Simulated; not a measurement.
# MgF2 (P4_2/mnm): As_Mg, q = 0

Aim: the structure, spin and electronic states of As_Mg in MgF2 (P4_2/mnm) with charge 0. The model is a cell of 72 host atoms with 1 Mg taken out and 1 As put in.

Main program and level: unnamed code; plane-wave PAW DFT, PBEsol; relaxation and single points of a defect supercell.

## Step 1: Starting point

The cell holds 72 atoms: 23 Mg, 48 F and 1 As. Cell: a = 9.279 Å, b = 9.279 Å, c = 9.191 Å, α = 90.0°, β = 90.0°, γ = 90.0°. It derives from MgF2 (space group P4_2/mnm). Nearest the centre at fractional (0.500, 0.500, 0.667): As68 at 0.00 Å, F15 at 1.99 Å, F71 at 1.99 Å, F28 at 2.00 Å, F54 at 2.00 Å, F34 at 2.00 Å, F48 at 2.00 Å, Mg62 at 3.06 Å.

Known beforehand: the electronic dielectric constant, (2.03, 2.03, 2.06), and the static one, (5.73, 5.73, 4.84), from a response run on this crystal (DFPT, PBEsol) at that run's own cell.

The cell's shortest repeat is 9.2 Å.

The run is spin-polarised, with the moment locked to 1 μB.

## Step 2: Relaxation, PBEsol

Each atom starts 0.05 Å or so off its site in a random direction: a symmetric start keeps its symmetry, and would miss off-centre moves and Jahn–Teller distortions. Forces are taken at one point at (¼, ¼, ¼). The electron count is odd, so at least one spin is unpaired; this run locks the moment at 1 μB.

q0_M1.relax/input.yaml reads:

```yaml
crystal:
  lattice:
    - [9.27873723, 0.0, 0.0]
    - [0.0, 9.27873723, 0.0]
    - [0.0, 0.0, 9.19092355]
  atoms:
    - { symbol: Mg, position: [0.25, 0.25, 0.16666667] }
    - { symbol: Mg, position: [0.0, 0.0, 0.0] }
    - { symbol: F, position: [0.34826869, 0.34826869, 0.0] }
    - { symbol: F, position: [0.40173131, 0.09826869, 0.16666667] }
    - { symbol: F, position: [0.15173131, 0.15173131, 0.0] }
    - { symbol: F, position: [0.09826869, 0.40173131, 0.16666667] }
    - { symbol: Mg, position: [0.25, 0.25, 0.5] }
    - { symbol: Mg, position: [0.0, 0.0, 0.33333333] }
    - { symbol: F, position: [0.34826869, 0.34826869, 0.33333333] }
    - { symbol: F, position: [0.40173131, 0.09826869, 0.5] }
    - { symbol: F, position: [0.15173131, 0.15173131, 0.33333333] }
    - { symbol: F, position: [0.09826869, 0.40173131, 0.5] }
    - { symbol: Mg, position: [0.25, 0.25, 0.83333333] }
    - { symbol: Mg, position: [0.0, 0.0, 0.66666667] }
    - { symbol: F, position: [0.34826869, 0.34826869, 0.66666667] }
    - { symbol: F, position: [0.40173131, 0.09826869, 0.83333333] }
    - { symbol: F, position: [0.15173131, 0.15173131, 0.66666667] }
    - { symbol: F, position: [0.09826869, 0.40173131, 0.83333333] }
    - { symbol: Mg, position: [0.25, 0.75, 0.16666667] }
    - { symbol: Mg, position: [0.0, 0.5, 0.0] }
    - { symbol: F, position: [0.34826869, 0.84826869, 0.0] }
    - { symbol: F, position: [0.40173131, 0.59826869, 0.16666667] }
    - { symbol: F, position: [0.15173131, 0.65173131, 0.0] }
    - { symbol: F, position: [0.09826869, 0.90173131, 0.16666667] }
    - { symbol: Mg, position: [0.25, 0.75, 0.5] }
    - { symbol: Mg, position: [0.0, 0.5, 0.33333333] }
    - { symbol: F, position: [0.34826869, 0.84826869, 0.33333333] }
    - { symbol: F, position: [0.40173131, 0.59826869, 0.5] }
    - { symbol: F, position: [0.15173131, 0.65173131, 0.33333333] }
    - { symbol: F, position: [0.09826869, 0.90173131, 0.5] }
    - { symbol: Mg, position: [0.25, 0.75, 0.83333333] }
    - { symbol: Mg, position: [0.0, 0.5, 0.66666667] }
    - { symbol: F, position: [0.34826869, 0.84826869, 0.66666667] }
    - { symbol: F, position: [0.40173131, 0.59826869, 0.83333333] }
    - { symbol: F, position: [0.15173131, 0.65173131, 0.66666667] }
    - { symbol: F, position: [0.09826869, 0.90173131, 0.83333333] }
    - { symbol: Mg, position: [0.75, 0.25, 0.16666667] }
    - { symbol: Mg, position: [0.5, 0.0, 0.0] }
    - { symbol: F, position: [0.84826869, 0.34826869, 0.0] }
    - { symbol: F, position: [0.90173131, 0.09826869, 0.16666667] }
    - { symbol: F, position: [0.65173131, 0.15173131, 0.0] }
    - { symbol: F, position: [0.59826869, 0.40173131, 0.16666667] }
    - { symbol: Mg, position: [0.75, 0.25, 0.5] }
    - { symbol: Mg, position: [0.5, 0.0, 0.33333333] }
    - { symbol: F, position: [0.84826869, 0.34826869, 0.33333333] }
    - { symbol: F, position: [0.90173131, 0.09826869, 0.5] }
    - { symbol: F, position: [0.65173131, 0.15173131, 0.33333333] }
    - { symbol: F, position: [0.59826869, 0.40173131, 0.5] }
    - { symbol: Mg, position: [0.75, 0.25, 0.83333333] }
    - { symbol: Mg, position: [0.5, 0.0, 0.66666667] }
    - { symbol: F, position: [0.84826869, 0.34826869, 0.66666667] }
    - { symbol: F, position: [0.90173131, 0.09826869, 0.83333333] }
    - { symbol: F, position: [0.65173131, 0.15173131, 0.66666667] }
    - { symbol: F, position: [0.59826869, 0.40173131, 0.83333333] }
    - { symbol: Mg, position: [0.75, 0.75, 0.16666667] }
    - { symbol: Mg, position: [0.5, 0.5, 0.0] }
    - { symbol: F, position: [0.84826869, 0.84826869, 0.0] }
    - { symbol: F, position: [0.90173131, 0.59826869, 0.16666667] }
    - { symbol: F, position: [0.65173131, 0.65173131, 0.0] }
    - { symbol: F, position: [0.59826869, 0.90173131, 0.16666667] }
    - { symbol: Mg, position: [0.75, 0.75, 0.5] }
    - { symbol: Mg, position: [0.5, 0.5, 0.33333333] }
    - { symbol: F, position: [0.84826869, 0.84826869, 0.33333333] }
    - { symbol: F, position: [0.90173131, 0.59826869, 0.5] }
    - { symbol: F, position: [0.65173131, 0.65173131, 0.33333333] }
    - { symbol: F, position: [0.59826869, 0.90173131, 0.5] }
    - { symbol: Mg, position: [0.75, 0.75, 0.83333333] }
    - { symbol: As, position: [0.5, 0.5, 0.66666667] }
    - { symbol: F, position: [0.84826869, 0.84826869, 0.66666667] }
    - { symbol: F, position: [0.90173131, 0.59826869, 0.83333333] }
    - { symbol: F, position: [0.65173131, 0.65173131, 0.66666667] }
    - { symbol: F, position: [0.59826869, 0.90173131, 0.83333333] }
  host:
    repeats: [2, 2, 3]
    atoms:
      - { symbol: Mg, position: [0.5, 0.5, 0.5] }
      - { symbol: Mg, position: [0.0, 0.0, 0.0] }
      - { symbol: F, position: [0.69653738, 0.69653738, 0.0] }
      - { symbol: F, position: [0.80346262, 0.19653738, 0.5] }
      - { symbol: F, position: [0.30346262, 0.30346262, 0.0] }
      - { symbol: F, position: [0.19653738, 0.80346262, 0.5] }
basis:
  ecutwfc: 420
  xc_grid: 2
hamiltonian:
  xc: pbesol
  pseudopotentials: { kind: paw, paw: { folder: soft_1 }, xc_functional: pbe }
kpoints:
  mp_grid: { grid: [1, 1, 1], shift: [0.25, 0.25, 0.25] }
magnetization:
  spin_polarized: true
  initial_magnetization: 1
  spin_locking: { lock_magnetization: hard }
scf:
  occupations: { method: fixed }
  max_iter: 60
output:
  forces: true
  charged_corrections:
    epsilon: [2.03, 2.03, 2.06]
    static_epsilon: [5.73, 5.73, 4.84]
    defect_position: [0.5, 0.5, 0.666667]
relax:
  f_tol: 0.02
  max_steps: 80
  random_displacement: { amplitude: 0.05, seed: 6220 }
checkpoint:
  write: "../q0_M1.relax.run"
  compress: false
  write_wavefunctions: true
  write_every: 100000
```

On the command line:

```
$ dft run input.yaml --threads 4 --pin off --max-ram 15073MiB --backend cpu --events-out ev --progress --plain --runs-dir out
```

Numbers of over 12 decimals in the logs are rounded to 6 here.

The log of the run:

```text
[... repeated set-up lines and file paths are left out, and long positions are rounded to six places ...]
Engine: dft, x86_64-unknown-linux-gnu
Pseudopotentials: kind: paw
Pseudopotential: Mg, paw, valence charge 10, recommended cutoff 420 eV (normal), soft_1/Mg.paw
Pseudopotential: F, paw, valence charge 7, recommended cutoff 420 eV (normal), soft_1/F.paw
Pseudopotential: As, paw, valence charge 15, recommended cutoff 420 eV (normal), soft_1/As.paw
Functional definition: PBEsol
  exchange = pbesol_x
  correlation = pbesol_c
Crystal: 72 atoms, lattice volume = 791.292 Å³
Basis set: ecut = 420 eV, 15483 PW (Γ), exchange–correlation on 128×128×128 points (8 copies of the dense FFT grid, shifted against one another)
Bands: 363, of which v1, the nominal top of the filled ones, is band 291 counted from 1 (290 counted from 0)
Symmetry: 1 space group operations
k-points: 1
Non-local potential: Mg, projectors of the file, l = 0: 3, l = 1: 2, l = 2: 1
Non-local potential: F, projectors of the file, l = 0: 2, l = 1: 2, l = 2: 1
Non-local potential: As, projectors of the file, l = 0: 2, l = 1: 2, l = 2: 3, l = 3: 1
PAW form: soft (Blöchl's): semilocal exchange-correlation on the pseudo side does not see the compensation charge
PAW frozen core: Mg, regenerated for the run's functional, and the local potential with it (the file was generated under x = pbe(κ = 0.804, μ = 0.219515), c = pbe(β = 0.066725))
PAW frozen core: F, regenerated for the run's functional, and the local potential with it (the file was generated under x = pbe(κ = 0.804, μ = 0.219515), c = pbe(β = 0.066725))
PAW frozen core: As, regenerated for the run's functional, and the local potential with it (the file was generated under x = pbe(κ = 0.804, μ = 0.219515), c = pbe(β = 0.066725))
PAW one-centre angular grid: Mg, 110 points (default); XC on 64 Gauss nodes
PAW one-centre angular grid: F, 110 points (default); XC on 64 Gauss nodes
PAW one-centre angular grid: As, 590 points (default); XC on 64 Gauss nodes
Initial density: superposition of atomic densities (chi_scale 0.1, normalization cell, long waves kept (reshape's long-wave potential 0.09 eV rms))
Starting moments: Σ|m| = 1 μB on 72 of 72 sites
Initial wavefunctions: pseudopotential atomic-orbital guess
Functional: x = pbesol(κ = 0.804, μ = 0.123457), c = pbesol(β = 0.046)
SCF iter   1: F=—  HF=-87347.205269 eV  |F-HF|=—  |Δ(HF+E_count)|=         —  Δρ=5.89e-2 (↑5.76e-2 ↓5.89e-2)  dr2=7.39e1  dr2_m=1.42e-2  M=1.000 μB ∫|m|=1.002 μB  β_m=0.30  ethr=3.10e-3  ⟨swp⟩=5.0  Hψ=2152  notcnv=0  defer=140
preconditioner: auto → Resta (q_TF=auto, 2.591 Å⁻¹)  ε∞=3.7  [insulator: Δε(μ)=0.283 eV  Ē_g=13.734 eV  n_scr=250 (ndim 8)  ℏωp=22.5 eV  f_vac=0.005  ε∞_Penn≈3.7]
spin=Collinear: Resta preconditioning applied to the charge; magnetization (m = ρ↑ − ρ↓) channel mixes plain (no charge-response kernel on spin).
SCF iter   2: F=—  HF=-87330.443972 eV  |F-HF|=—  |Δ(HF+E_count)|=    1.68e1  Δρ=3.51e-2 (↑3.44e-2 ↓3.51e-2)  dr2=2.99e1  dr2_m=1.10e-1  M=1.000 μB ∫|m|=1.013 μB  β_m=0.50  ethr=3.10e-3  ⟨swp⟩=2.0  Hψ=1320  notcnv=0  defer=132
SCF iter   3: F=—  HF=-87322.403786 eV  |F-HF|=—  |Δ(HF+E_count)|=    8.04e0  Δρ=1.28e-2 (↑1.28e-2 ↓1.10e-2)  dr2=5.87e0  dr2_m=8.03e-2  M=1.000 μB ∫|m|=1.026 μB  β_m=0.58  ethr=3.10e-3  ⟨swp⟩=3.0  Hψ=1760  notcnv=0  defer=132
SCF iter   4: F=—  HF=-87321.444755 eV  |F-HF|=—  |Δ(HF+E_count)|=   9.59e-1  Δρ=7.83e-3 (↑7.83e-3 ↓4.26e-3)  dr2=1.33e0  dr2_m=6.79e-2  M=1.000 μB ∫|m|=1.059 μB  β_m=0.57  ethr=1.01e-3  ⟨swp⟩=2.5  Hψ=1181  notcnv=0  defer=138
SCF iter   5: F=—  HF=-87321.206223 eV  |F-HF|=—  |Δ(HF+E_count)|=   2.39e-1  Δρ=3.82e-3 (↑3.82e-3 ↓1.93e-3)  dr2=3.17e-1  dr2_m=1.93e-2  M=1.000 μB ∫|m|=1.056 μB  β_m=0.74  ethr=2.29e-4  ⟨swp⟩=3.0  Hψ=1186  notcnv=0  defer=141
SCF iter   6: F=—  HF=-87321.196973 eV  |F-HF|=—  |Δ(HF+E_count)|=   9.25e-3  Δρ=1.74e-3 (↑1.74e-3 ↓1.06e-3)  dr2=8.07e-2  dr2_m=2.40e-3  M=1.000 μB ∫|m|=1.046 μB  β_m=0.73  ethr=5.45e-5  ⟨swp⟩=3.0  Hψ=1000  notcnv=0  defer=141
SCF iter   7: F=—  HF=-87321.187491 eV  |F-HF|=—  |Δ(HF+E_count)|=   9.48e-3  Δρ=7.14e-4 (↑7.14e-4 ↓3.29e-4)  dr2=1.36e-2  dr2_m=6.88e-4  M=1.000 μB ∫|m|=1.041 μB  β_m=0.81  ethr=1.39e-5  ⟨swp⟩=3.0  Hψ=1179  notcnv=0  defer=141
SCF iter   8: F=—  HF=-87321.186915 eV  |F-HF|=—  |Δ(HF+E_count)|=   5.76e-4  Δρ=3.79e-4 (↑3.79e-4 ↓1.60e-4)  dr2=2.02e-3  dr2_m=2.28e-4  M=1.000 μB ∫|m|=1.039 μB  β_m=0.90  ethr=2.34e-6  ⟨swp⟩=3.0  Hψ=999  notcnv=0  defer=141
SCF iter   9: F=—  HF=-87321.188807 eV  |F-HF|=—  |Δ(HF+E_count)|=   1.89e-3  Δρ=1.81e-4 (↑1.81e-4 ↓1.67e-4)  dr2=5.11e-4  dr2_m=1.56e-5  M=1.000 μB ∫|m|=1.039 μB  β_m=0.77  ethr=3.47e-7  ⟨swp⟩=2.5  Hψ=998  notcnv=0  defer=141
SCF iter  10: F=—  HF=-87321.188632 eV  |F-HF|=—  |Δ(HF+E_count)|=   1.75e-4  Δρ=7.39e-5 (↑7.39e-5 ↓5.38e-5)  dr2=7.26e-5  dr2_m=5.10e-6  M=1.000 μB ∫|m|=1.039 μB  β_m=0.71  ethr=8.80e-8  ⟨swp⟩=2.0  Hψ=1061  notcnv=0  defer=141
SCF iter  11: F=—  HF=-87321.188629 eV  |F-HF|=—  |Δ(HF+E_count)|=   2.24e-6  Δρ=3.54e-5 (↑3.54e-5 ↓1.56e-5)  dr2=1.75e-5  dr2_m=2.05e-6  M=1.000 μB ∫|m|=1.039 μB  β_m=0.86  ethr=1.25e-8  ⟨swp⟩=2.0  Hψ=991  notcnv=0  defer=141
SCF iter  12: F=—  HF=-87321.188632 eV  |F-HF|=—  |Δ(HF+E_count)|=   2.52e-6  Δρ=2.19e-5 (↑2.19e-5 ↓9.16e-6)  dr2=8.10e-6  dr2_m=6.63e-7  M=1.000 μB ∫|m|=1.039 μB  β_m=0.74  ethr=1.72e-9  ⟨swp⟩=4.0  Hψ=2181  notcnv=0
SCF iter  13: F=-87321.188631 eV  HF=-87321.188631 eV  |F-HF|=3.27e-7  |Δ(HF+E_count)|=   8.74e-7  Δρ=5.48e-6 (↑5.48e-6 ↓3.53e-6)  dr2=6.59e-7  dr2_m=3.33e-8  M=1.000 μB ∫|m|=1.039 μB  ethr=1.39e-9  ⟨swp⟩=3.0  Hψ=1712  notcnv=0
SCF 1 converged in 13 iterations: F = -87321.188631 eV  dr2 = 6.59e-7
  greatest PAW one-centre occupation: 1.000 electrons in one spin orbital (limit 2), on the Mg atom at site 60 (counted from 0), in its partial waves of l = 0
relax step   1: F+E_penalty+E_count = -87321.18863063 eV  Δ(F+E_penalty+E_count) = +0.000e0 eV  max|allowed force component| = 2.999e0 eV/Å  Δτ_max = 0.0000 Å  (13 SCF iters, dr2 threshold 1.00e-5 eV, accepted)
[... the SCF cycles and remarks between the steps are left out from here to the last step ...]
relax step   2: F+E_penalty+E_count = -87322.78142556 eV  Δ(F+E_penalty+E_count) = -1.593e0 eV  max|allowed force component| = 1.616e0 eV/Å  Δτ_max = 0.1338 Å  (5 SCF iters, dr2 threshold 1.00e-4 eV, accepted)
relax step   3: F+E_penalty+E_count = -87323.57846020 eV  Δ(F+E_penalty+E_count) = -7.970e-1 eV  max|allowed force component| = 3.354e-1 eV/Å  Δτ_max = 0.2000 Å  (6 SCF iters, dr2 threshold 1.00e-4 eV, accepted)
relax step   4: F+E_penalty+E_count = -87323.64455586 eV  Δ(F+E_penalty+E_count) = -6.610e-2 eV  max|allowed force component| = 4.208e-1 eV/Å  Δτ_max = 0.2000 Å  (7 SCF iters, dr2 threshold 7.03e-6 eV, accepted)
relax step   5: F+E_penalty+E_count = -87323.71421946 eV  Δ(F+E_penalty+E_count) = -6.966e-2 eV  max|allowed force component| = 3.595e-1 eV/Å  Δτ_max = 0.2000 Å  (7 SCF iters, dr2 threshold 1.11e-5 eV, accepted)
relax step   6: F+E_penalty+E_count = -87323.77002012 eV  Δ(F+E_penalty+E_count) = -5.580e-2 eV  max|allowed force component| = 1.651e-1 eV/Å  Δτ_max = 0.0857 Å  (5 SCF iters, dr2 threshold 9.44e-5 eV, accepted)
relax step   7: F+E_penalty+E_count = -87323.78887870 eV  Δ(F+E_penalty+E_count) = -1.886e-2 eV  max|allowed force component| = 5.340e-2 eV/Å  Δτ_max = 0.0634 Å  (6 SCF iters, dr2 threshold 5.74e-6 eV, accepted)
SCF iter   1: F=—  HF=-87323.790342 eV  |F-HF|=—  |Δ(HF+E_count)|=         —  Δρ=6.48e-4 (↑6.04e-4 ↓6.48e-4)  dr2=5.10e-3  dr2_m=2.53e-4  M=1.000 μB ∫|m|=1.050 μB  β_m=0.30  ethr=1.24e-5  ⟨swp⟩=5.0  Hψ=1411  notcnv=0  defer=141
SCF iter   2: F=—  HF=-87323.789811 eV  |F-HF|=—  |Δ(HF+E_count)|=   5.30e-4  Δρ=4.50e-4 (↑4.23e-4 ↓4.50e-4)  dr2=2.44e-3  dr2_m=1.30e-4  M=1.000 μB ∫|m|=1.050 μB  β_m=0.63  ethr=8.78e-7  ⟨swp⟩=2.0  Hψ=977  notcnv=0  defer=141
SCF iter   3: F=—  HF=-87323.789509 eV  |F-HF|=—  |Δ(HF+E_count)|=   3.03e-4  Δρ=5.39e-5 (↑5.39e-5 ↓5.06e-5)  dr2=4.28e-5  dr2_m=1.70e-6  M=1.000 μB ∫|m|=1.050 μB  β_m=0.66  ethr=4.20e-7  ⟨swp⟩=2.5  Hψ=1119  notcnv=0  defer=141
SCF iter   4: F=—  HF=-87323.791355 eV  |F-HF|=—  |Δ(HF+E_count)|=   1.85e-3  Δρ=2.53e-5 (↑2.53e-5 ↓2.30e-5)  dr2=9.01e-6  dr2_m=1.84e-7  M=1.000 μB ∫|m|=1.050 μB  β_m=0.68  ethr=7.36e-9  ⟨swp⟩=2.0  Hψ=1108  notcnv=0  defer=135
SCF iter   5: F=—  HF=-87323.791355 eV  |F-HF|=—  |Δ(HF+E_count)|=   4.91e-7  Δρ=5.05e-6 (↑5.05e-6 ↓4.46e-6)  dr2=4.44e-7  dr2_m=1.09e-8  M=1.000 μB ∫|m|=1.051 μB  β_m=0.76  ethr=1.55e-9  ⟨swp⟩=2.0  Hψ=1004  notcnv=0  defer=135
SCF iter   6: F=—  HF=-87323.791356 eV  |F-HF|=—  |Δ(HF+E_count)|=   1.79e-7  Δρ=2.39e-6 (↑2.39e-6 ↓2.38e-6)  dr2=1.21e-7  dr2_m=3.17e-10  M=1.000 μB ∫|m|=1.051 μB  β_m=0.71  ethr=1.72e-11  ⟨swp⟩=4.0  Hψ=2149  notcnv=0
SCF iter   7: F=-87323.791356 eV  HF=-87323.791356 eV  |F-HF|=8.88e-10  |Δ(HF+E_count)|=   3.11e-9  Δρ=8.18e-7 (↑8.18e-7 ↓7.82e-7)  dr2=1.52e-8  dr2_m=1.25e-10  M=1.000 μB ∫|m|=1.051 μB  ethr=1.72e-11  ⟨swp⟩=3.0  Hψ=1706  notcnv=0
SCF 8 converged in 7 iterations: F = -87323.791356 eV  dr2 = 1.52e-8
relax step   8: F+E_penalty+E_count = -87323.79135563 eV  Δ(F+E_penalty+E_count) = -2.477e-3 eV  max|allowed force component| = 1.747e-2 eV/Å  Δτ_max = 0.0241 Å  (7 SCF iters, accepted)
NSCF: frozen V_eff on 1 k-points
the band table was solved once a step of the walk had ended and its energy, with any forces and stress, was formed, with the checks that follow a solve (2981 applications of the Hamiltonian). They found nothing against the state; [...]
SCF converged after 7 iterations
Stability checked in part: among states of this total moment the steps that led to this state did not find it unstable. No probe was made; neither looks for a lower state of another moment (fixed_total_moment; see scf.lower_state_search)
Magnetization: 1.0000 μB (291.0000 up, 290.0000 down)
Absolute magnetization: 1.0523 μB (∫|ρ↑−ρ↓|, with the PAW one-centre terms)
Spin contamination: 0.0018 ħ² per cell (⟨S²⟩ above its minimum at these occupations)
Per-site moments (μB) at R_I (Å): [(3.3801830164336797e-6, 0.819673), (1.4181843026000801e-6, 0.813601), (0.000182993, 0.820756), [... 69 left out ...]
Free energy (F): -87323.791356 eV
Harris-Foulkes:  -87323.791356 eV  (|F-HF|=8.88e-10)
Internal energy: -87323.791356 eV  (E = F + TS)
E sigma→0 (E₀):  -87323.791356 eV
Fermi energy:    7.041567 (↑ 7.041567, ↓ 3.322705) eV
--- Per-component energies (eV) ---
  E_band       = -9774.805931
  E_kinetic    = 11276.910174
  E_local      = -66534.484531  (includes V_loc(G=0)·N_el)
  E_nonlocal   = 8302.674693
  E_hartree    = 23680.953828
  E_xc         = -4351.223599
  E_vxc        = -5603.449928  (∫ρ·V_xc dr)
  E_paw        = -18153.768194  (= ΣΔE_a)
  E_vpaw       = -4578.393249  (= ΣTr[D̂ρ^β])
  E_aug_tail   = 0.029748  (compensation charges beyond the density's cutoff)
  E_ewald      = -41549.240986
  E_core_change = 4.357511  (= ΣΔE_core)
  E_smearing   = -0.000000  (= −TS)
  E_closure    = -0.000000  (closes the sum)
  Σ components = -87323.791356   (vs F -87323.791356, Δ=0.00e0)
--- Forces (eV/Å), atoms counted from 1 ---
  atom   1  Mg    -0.00071408     0.00087095     0.00010984
  atom   2  Mg    -0.00136038    -0.00064579    -0.00040181
  [... 12 atoms left out ...]
  atom  15  F      0.01522827     0.01011681     0.00343848
  [... 12 atoms left out ...]
  atom  28  F      0.00360203     0.00022527     0.00005159
  [... 5 atoms left out ...]
  atom  34  F     -0.00485293     0.00399570    -0.01489357
  atom  35  F      0.00295044     0.00156022     0.00076887
  [... 12 atoms left out ...]
  atom  48  F      0.00455285     0.00021254     0.01134510
  [... 5 atoms left out ...]
  atom  54  F     -0.00494690     0.00045301    -0.00741699
  [... 1 atom left out ...]
  atom  56  Mg     0.00505784    -0.00188905     0.01065130
  [... 5 atoms left out ...]
  atom  62  Mg    -0.00702590     0.00178795    -0.00677430
  [... 5 atoms left out ...]
  atom  68  As     0.00134702    -0.00365814     0.00147225
  [... 2 atoms left out ...]
  atom  71  F     -0.01747246    -0.00475531    -0.00635414
  [... 1 atom left out ...]
  max |Σ_I F_I| component: 3.92e-5 eV/Å
--- Band table (eV) ---
  k-point 0 ↑: bands = ["-68.1934", "-68.1933", "-68.1895", "-68.1886", [... 355 left out ...] "17.9261", "17.9416", "17.9875", "18.0641"]
  k-point 0 ↓: bands = ["-68.1934", "-68.1933", "-68.1895", "-68.1886", [... 355 left out ...] "17.9331", "17.9492", "17.9966", "18.0774"]
--- Relaxed structure (8 steps of the walk, 8 accepted, 0 SCFs on fresh bases) ---
  F+E_penalty+E_count = -87323.79135563 eV   max|allowed force component| = 1.747e-2 eV/Å
  atoms:
    - { symbol: Mg, position: [0.250007, 0.250336, 0.166926] }
    - { symbol: Mg, position: [-0.000642, 0.000774, 0.001553] }
    [... 12 atoms left out ...]
    - { symbol: F, position: [0.341773, 0.343258, 0.666716] }
    [... 12 atoms left out ...]
    - { symbol: F, position: [0.384237, 0.613286, 0.454039] }
    [... 5 atoms left out ...]
    - { symbol: F, position: [0.401825, 0.597936, 0.847317] }
    - { symbol: F, position: [0.152365, 0.652033, 0.665987] }
    [... 12 atoms left out ...]
    - { symbol: F, position: [0.597528, 0.402429, 0.486960] }
    [... 5 atoms left out ...]
    - { symbol: F, position: [0.615543, 0.387446, 0.880459] }
    [... 1 atom left out ...]
    - { symbol: Mg, position: [0.502422, 0.497802, 0.008608] }
    [... 5 atoms left out ...]
    - { symbol: Mg, position: [0.497010, 0.502774, 0.325656] }
    [... 5 atoms left out ...]
    - { symbol: As, position: [0.499734, 0.500155, 0.667143] }
    [... 2 atoms left out ...]
    - { symbol: F, position: [0.657894, 0.656848, 0.667560] }
    [... 1 atom left out ...]
```

Elapsed: 2.6 min, on 4 threads of Intel Xeon Platinum 8259CL at 2.50GHz (Skylake/Cascade Lake), shared host; peak memory 3.3 GiB.

Relaxation path:

```tsv
step	energy less that of the first step (eV)	largest force component (eV/Å)
1	0.0000	2.9994
2	-1.5928	1.6164
3	-2.3898	0.3354
4	-2.4559	0.4208
5	-2.5256	0.3595
6	-2.5814	0.1651
7	-2.6002	0.0534
8	-2.6027	0.0175
```

The atoms that moved most (Å, from the sites as typed, ahead of the random displacement, the mean shift of all atoms taken out):

```tsv
atom	dx	dy	dz	length
F54	0.163	-0.135	0.429	0.478
F28	-0.160	0.137	-0.426	0.475
F39	0.129	-0.094	0.045	0.166
F29	-0.128	0.093	-0.045	0.165
F27	-0.087	0.120	-0.042	0.155
F41	0.087	-0.119	0.041	0.153
F34	0.003	-0.005	0.125	0.125
F48	-0.004	0.004	-0.124	0.124
```

The largest force component ends at 0.0175 eV/Å, within the tolerance of 0.02 eV/Å. The energy fell by 2.60 eV, counted from the randomly displaced start.

Neighbours of As68 at the end:

```tsv
atom	distance (Å)
F71	2.066
F15	2.066
F48	2.095
F34	2.095
F28	2.467
F54	2.468
Mg56	3.139
Mg62	3.139
```

(Continued in part 2 of 2.)

[Logs are printed without paths, hosts, clocks, repeated set-up lines and the standing remarks that a program may print on its own settings, such as how far it seeks lower states.]

[Hosts, paths, dates, database ids (printed as entryN), source tags and the programs' standing remarks are cut or masked in the printed files.]

[A defect's name tells the site on which it was built; relaxed atoms can leave that site.]

[For some hosts the program warned that the k-mesh of the response run may be too coarse for force constants and the static dielectric constant; such warnings are not shown here.]
